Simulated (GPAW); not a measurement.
**Cost against accuracy in the optics of ZnCu**

Aim: to see which settings the spectrum of ZnCu depends on, and what each costs.

Program: GPAW 26.7.0. Level of theory: DFT, PBE, plane-wave PAW (GPAW data sets), scalar-relativistic, RPA, optical limit. Results are calculated unless marked as measured.

### 1. The structure

Symmetry: Pm-3m, No. 221, cubic system. The conventional cell has a = 2.945 Å, b = 2.945 Å, c = 2.945 Å, α = 90.00°, β = 90.00°, γ = 90.00°. Nearest to Zn lie 8 Cu at 2.55 Å. Nearest to Cu lie 8 Zn at 2.55 Å. Farther neighbours are not listed.

### 2. Ground state

The self-consistent density comes first; it also tells whether there is a gap, which decides the occupations and the need for a Drude term.

This step: DFT, PBE, plane-wave PAW (GPAW data sets), scalar-relativistic, ground state (GPAW 26.7.0).

Input file gs.py:

```python
from ase import Atoms
from ase.dft.bandgap import bandgap
from gpaw import GPAW, PW, FermiDirac

atoms = Atoms(['Zn', 'Cu'],
              cell=[[2.945000000000, 0.000000000000, 0.000000000000],
                    [0.000000000000, 2.945000000000, 0.000000000000],
                    [0.000000000000, 0.000000000000, 2.945000000000]],
              scaled_positions=[[0.500000000000, 0.500000000000, 0.500000000000],
                                [0.000000000000, 0.000000000000, 0.000000000000]],
              pbc=[True, True, True])
atoms.calc = GPAW(mode=PW(450), xc='PBE', kpts={'size': (8, 8, 8), 'gamma': True},
                  occupations=FermiDirac(0.05), maxiter=150, txt='gs.txt')
print('energy (eV)', atoms.get_potential_energy())
print('Fermi level (eV)', atoms.calc.get_fermi_level())
print('valence electrons', atoms.calc.get_number_of_electrons())
print('gap (eV)', bandgap(atoms.calc, output=None)[0])
print('direct gap (eV)', bandgap(atoms.calc, direct=True, output=None)[0])
atoms.calc.write('gs.gpw')
```

Launch:

```bash
OMP_NUM_THREADS=1 python gs.py
```

Numbers of over 12 decimals in the logs are rounded to 6 here.

What it wrote:

```text
__  _  _
 | _ |_)|_||  |
 |__||  | ||/\| - 26.7.0

Versions:
  Python: 3.12.14
  ASE:    3.29.0
  Numpy:  2.5.5
  Scipy:  1.18.1
  Libxc:  7.0.0

Input parameters:
  mode=PW(ecut=450.000000),
  kpts=MonkhorstPack(size=(8, 8, 8), gamma=True),
  maxiter=150,
  occupations=Occupations(name='fermi-dirac', width=0.05, fixmagmom=False),
  xc=XC(name='PBE')

Diagonalizing LCAO Hamiltonian
Converting LCAO to pw mode
[...]
| band index |      eig [eV] | occ [0-2] |
|          0 |        -2.472 |     2.000 |
|        ... |               |           |
|          3 |         0.761 |     2.000 |
|          4 |         0.761 |     2.000 |
[...]
|         16 |        20.150 |     0.000 |
|         17 |        32.464 |     0.000 |

No gap
No difference between direct/indirect transitions

--- standard output ---
energy (eV) -5.004418
Fermi level (eV) 7.640592
valence electrons 23.0
gap (eV) 0.0
direct gap (eV) 0.0
[key lines of the parts left out:]
Converged in 10 steps
Free energy:      -5.006793
dipole moment: (-6.411470, -6.411470, -6.411470)  # |e|*Ang
```

Wall time 7.1 s (1 thread of Arm Neoverse V2, shared host); peak memory 0.13 GiB.

Numbers from this step:

- energy: -5.004 eV
- Fermi energy: 7.641 eV
- electrons: 23

There are states at the Fermi level within the smearing, so the occupations stay smeared and the carriers get a Drude term.

### 3. Bands for the response

At the fixed density, many empty bands are solved on the mesh of the response, since the spectrum sums over them.

This step: DFT, PBE, plane-wave PAW (GPAW data sets), scalar-relativistic, bands at fixed density (GPAW 26.7.0).

Input file nscf.py:

```python
from ase.dft.bandgap import bandgap
from gpaw import GPAW, FermiDirac

calc = GPAW('gs.gpw').fixed_density(kpts={'size': (16, 16, 16), 'gamma': True}, nbands=33, convergence={'bands': 27},
                                    occupations=FermiDirac(0.05), txt='nscf.txt')
print('gap (eV)', bandgap(calc, output=None)[0])
print('direct gap (eV)', bandgap(calc, direct=True, output=None)[0])
print('top band over the Fermi level (eV)', min(calc.get_eigenvalues(kpt=k)[26] for k in range(len(calc.get_ibz_k_points()))) - calc.get_fermi_level())
calc.write('full.gpw', mode='all')
```

Launch:

```bash
OMP_NUM_THREADS=1 python nscf.py
```

What it wrote:

```text
Diagonalizing LCAO Hamiltonian
Converting LCAO to pw mode
convergence criteria:
- Maximum integral of absolute [eigenst]ate change: 4e-08 eV^2 / valence electron
maximum number of iterations: 150

SCF iterations
|iter     |      energy | eigst |  dens |
|iter:   1||             | +2.69 |       |
|iter:   2||             | +1.06 |       |
|iter:   3||             | +0.01 |       |
[...]
|iter:  10||             | -6.55 |       |
|iter:  11||             | -7.15 |       |
|iter:  12||             | -7.75c|       |
SCF steps: 12
  __  _  _
 | _ |_)|_||  |
 |__||  | ||/\| - 26.7.0

Versions:
  Python: 3.12.14
  ASE:    3.29.0
  Numpy:  2.5.5
  Scipy:  1.18.1
  Libxc:  7.0.0

Input parameters:
  mode=PW(ecut=450.000000),
  convergence={'bands': 27},
  gpts=array([15, 15, 15]),
  kpts=MonkhorstPack(size=(16, 16, 16), gamma=True),
  maxiter=150,
  nbands=33,
  occupations=Occupations(name='fermi-dirac', width=0.05, fixmagmom=False),
  parallel={},
  xc=XC(name='PBE')

--- standard output ---
gap (eV) 0.0
direct gap (eV) 0.0
top band over the Fermi level (eV) 26.715997
```

Elapsed: 48 s, on 1 thread; peak memory 0.2 GiB.

### 4. Dielectric function, RPA

Transitions between filled and empty bands, summed over the zone, give the optical response, so mesh, band count and broadening shape it.

The induced potential is part of this response.

This step: DFT, PBE, plane-wave PAW (GPAW data sets), scalar-relativistic, RPA, optical limit (GPAW 26.7.0).

Input file df.py:

```python
from gpaw.response.df import DielectricFunction

df = DielectricFunction('full.gpw', frequencies={'type': 'nonlinear', 'domega0': 0.03, 'omega2': 8},
                        ecut=50,
                        eta=0.2,
                        nbands=27,
                        rate=0.1,
                        txt='df.txt')
for direction in ['x']:
    df.get_dielectric_function(xc='RPA', direction=direction, filename=f'df_{direction}.csv')
```

Launch:

```bash
OMP_NUM_THREADS=1 python df.py
```

What it wrote:

```text
Using integrator: PointIntegrator
NonLinearFrequencyDescriptor(from 0.000 to 49.462 eV, 464 points)
Nonperiodic BCs:  [False False False]
Using integrator: PointIntegrator
NonLinearFrequencyDescriptor(from 0.000 to 49.462 eV, 464 points)
Nonperiodic BCs:  [False False False]
Using integrator: PointIntegrator

Calculating chi0 body with:
    Ground state adapter containing:
    Number of spins: 1
    Number of kpoints: 4096
    Number of irreducible kpoints: 165
    Number of completely occupied states: 10
    Number of partially occupied states: 12

[...]
Integral kind: spectral function wings

Calculating drude chi0 with:
    Number of frequency points:464
    Plasma frequency decay rate: 0.1 eV

    Ground state adapter containing:
    Number of spins: 1
    Number of kpoints: 4096
    Number of irreducible kpoints: 165
    Number of completely occupied states: 10
    Number of partially occupied states: 12

Symmetries of q_c:
    Direct symmetries (Uq -> q): 48
    Indirect symmetries (TUq -> q): 0
In total 48 allowed symmetries.

165 groups of equivalent kpoints. 95.9716796875% reduction.

Integral kind: intraband
Plasma frequency:
[[8.64+0.j 0.  +0.j 0.  +0.j]
 [0.  +0.j 8.64+0.j 0.  +0.j]
 [0.  +0.j 0.  +0.j 8.64+0.j]]
```

Run time: 8.7 s. Hardware: 1 thread; peak memory 0.25 GiB.

Sum at mesh points, not converged in k. The Im ε, E ∥ x by photon energy; read off at these points:

```
photon energy (eV)  Im ε, E ∥ x
              0.50          112
              1.00         15.1
              1.50         4.96
              2.00         3.24
              2.50         6.65
              3.00         11.5
              3.30         12.3
              3.50         11.3
              4.00         7.30
              4.50         6.39
              5.00         4.69
              5.50         3.86
              6.00         3.64
              6.50         3.80
              7.00         2.91
              7.50         2.49
              8.00         2.49
              8.50         2.15
              9.00         1.72
              9.50         1.51
             10.00         1.63
             10.50         1.33
             11.00         1.19
             11.50         1.16
             12.00        0.989
             12.50        0.928
             13.00        0.906
             13.50        0.794
             14.00        0.745
             14.50        0.768
             15.00        0.690
             15.50        0.657
             16.00        0.689
             16.50        0.652
             17.00        0.630
             17.50        0.638
             18.00        0.607
             18.50        0.606
             19.00        0.555
             19.50        0.523
```

The Im ε, E ∥ x has a distinct peak at 3.30 eV. 

### 5. ALDA kernel

ALDA on top of RPA lets exchange and correlation respond too.

This step: DFT, PBE, plane-wave PAW (GPAW data sets), scalar-relativistic, linear-response TDDFT with the ALDA kernel, optical limit (GPAW 26.7.0).

df.py, as its differences from that of step 4:

```diff
@@ -9,2 +9,2 @@
 for direction in ['x']:
-    df.get_dielectric_function(xc='RPA', direction=direction, filename=f'df_{direction}.csv')
+    df.get_dielectric_function(xc='ALDA', direction=direction, filename=f'df_{direction}.csv')
```

Launch:

```bash
OMP_NUM_THREADS=1 python df.py
```

What it wrote:

```text
Using integrator: PointIntegrator
NonLinearFrequencyDescriptor(from 0.000 to 49.462 eV, 464 points)
Nonperiodic BCs:  [False False False]
Using integrator: PointIntegrator
NonLinearFrequencyDescriptor(from 0.000 to 49.462 eV, 464 points)
Nonperiodic BCs:  [False False False]
Using integrator: PointIntegrator

Calculating chi0 body with:
    Ground state adapter containing:
    Number of spins: 1
    Number of kpoints: 4096
    Number of irreducible kpoints: 165
    Number of completely occupied states: 10
    Number of partially occupied states: 12

[...]
Integral kind: spectral function wings

Calculating drude chi0 with:
    Number of frequency points:464
    Plasma frequency decay rate: 0.1 eV

    Ground state adapter containing:
    Number of spins: 1
    Number of kpoints: 4096
    Number of irreducible kpoints: 165
    Number of completely occupied states: 10
    Number of partially occupied states: 12

Symmetries of q_c:
    Direct symmetries (Uq -> q): 48
    Indirect symmetries (TUq -> q): 0
In total 48 allowed symmetries.

165 groups of equivalent kpoints. 95.9716796875% reduction.

Integral kind: intraband
Plasma frequency:
[[8.64+0.j 0.  +0.j 0.  +0.j]
 [0.  +0.j 8.64+0.j 0.  +0.j]
 [0.  +0.j 0.  +0.j 8.64+0.j]]
```

Elapsed: 9.6 s, on 1 thread; peak memory 0.37 GiB.

The runs together. Im ε against photon energy; read off at these points:

```
photon energy (eV)  base run  ALDA kernel
              0.50       112          112
              1.00      15.1         15.1
              1.50      4.96         4.96
              2.00      3.24         3.25
              2.50      6.65         6.68
              3.00      11.5         11.6
              3.30      12.3         12.3
              3.50      11.3         11.3
              4.00      7.30         7.29
              4.50      6.39         6.39
              5.00      4.69         4.66
              5.50      3.86         3.84
              6.00      3.64         3.63
              6.50      3.80         3.77
              7.00      2.91         2.89
              7.50      2.49         2.48
              8.00      2.49         2.48
              8.50      2.15         2.14
              9.00      1.72         1.72
              9.50      1.51         1.51
             10.00      1.63         1.63
             10.50      1.33         1.33
             11.00      1.19         1.19
             11.50      1.16         1.16
             12.00     0.989        0.991
             12.50     0.928        0.929
             13.00     0.906        0.908
             13.50     0.794        0.798
             14.00     0.745        0.750
             14.50     0.768        0.771
             15.00     0.690        0.695
             15.50     0.657        0.665
             16.00     0.689        0.696
             16.50     0.652        0.658
             17.00     0.630        0.638
             17.50     0.638        0.647
             18.00     0.607        0.615
             18.50     0.606        0.614
             19.00     0.555        0.562
             19.50     0.523        0.529
```

The Im ε (base run) has a distinct peak at 3.30 eV. 

### 6. Fewer bands

Transitions reach only as high as the empty bands summed, and the bands left out also lower the static response.

This step: DFT, PBE, plane-wave PAW (GPAW data sets), scalar-relativistic, RPA, optical limit (GPAW 26.7.0).

Input file df.py:

```python
from gpaw.response.df import DielectricFunction

df = DielectricFunction('full.gpw', frequencies={'type': 'nonlinear', 'domega0': 0.03, 'omega2': 8},
                        ecut=50,
                        eta=0.2,
                        nbands=17,
                        rate=0.1,
                        txt='df.txt')
for direction in ['x']:
    df.get_dielectric_function(xc='RPA', direction=direction, filename=f'df_{direction}.csv')
```

Launch:

```bash
OMP_NUM_THREADS=1 python df.py
```

What it wrote:

```text
Using integrator: PointIntegrator
NonLinearFrequencyDescriptor(from 0.000 to 28.364 eV, 384 points)
Nonperiodic BCs:  [False False False]
Using integrator: PointIntegrator
NonLinearFrequencyDescriptor(from 0.000 to 28.364 eV, 384 points)
Nonperiodic BCs:  [False False False]
Using integrator: PointIntegrator

Calculating chi0 body with:
    Ground state adapter containing:
    Number of spins: 1
    Number of kpoints: 4096
    Number of irreducible kpoints: 165
    Number of completely occupied states: 10
    Number of partially occupied states: 12

[...]
Integral kind: spectral function wings

Calculating drude chi0 with:
    Number of frequency points:384
    Plasma frequency decay rate: 0.1 eV

    Ground state adapter containing:
    Number of spins: 1
    Number of kpoints: 4096
    Number of irreducible kpoints: 165
    Number of completely occupied states: 10
    Number of partially occupied states: 12

Symmetries of q_c:
    Direct symmetries (Uq -> q): 48
    Indirect symmetries (TUq -> q): 0
In total 48 allowed symmetries.

165 groups of equivalent kpoints. 95.9716796875% reduction.

Integral kind: intraband
Plasma frequency:
[[8.64+0.j 0.  +0.j 0.  +0.j]
 [0.  +0.j 8.64+0.j 0.  +0.j]
 [0.  +0.j 0.  +0.j 8.64+0.j]]
```

Run time: 6.4 s. Hardware: 1 thread; peak memory 0.24 GiB.

The runs together. Im ε against photon energy; read off at these points:

```
photon energy (eV)  base run  fewer bands
               1.0      15.1         15.1
               2.0      3.24         3.24
               3.0      11.5         11.4
               3.3      12.3         12.2
               4.0      7.30         7.28
               5.0      4.69         4.66
               6.0      3.64         3.62
               7.0      2.91         2.90
               8.0      2.49         2.48
               9.0      1.72         1.72
              10.0      1.63         1.63
              11.0      1.19         1.18
              12.0     0.989        0.979
              13.0     0.906        0.890
              14.0     0.745            -
              15.0     0.690            -
              16.0     0.689            -
              17.0     0.630            -
              18.0     0.607            -
              19.0     0.555            -
```

The Im ε (base run) has a distinct peak at 3.30 eV. 

### 7. Outcome

In words: The carriers' damping of 0.1 eV is typed, not computed; it shapes the response at the lowest energies. In this version of GPAW the matrix elements of the optical limit are incomplete, which can lower ε − 1 by up to a tenth where first-row anions or d states rule, and shift it by more in d metals. GPAW's carrier term has the form −ωp²/(ω + i·rate)², which damps like twice the rate and fails at low energy, so the curves leave the lowest energies out. In the base run the sum runs over mesh points 0.13 Å⁻¹ apart with no interpolation, so peaks are partly noise of the mesh, and the Drude plasma energy, a sum over the Fermi surface, isn't converged.

[Machine, clock and banner lines and Python warnings are left out of the logs.]

[Logs are printed without paths, hosts, clocks, repeated set-up lines and the standing remarks that a program may print on its own settings, such as how far it seeks lower states.]

[Hosts, paths, dates, database ids (printed as entryN), source tags and the programs' standing remarks are cut or masked in the printed files.]
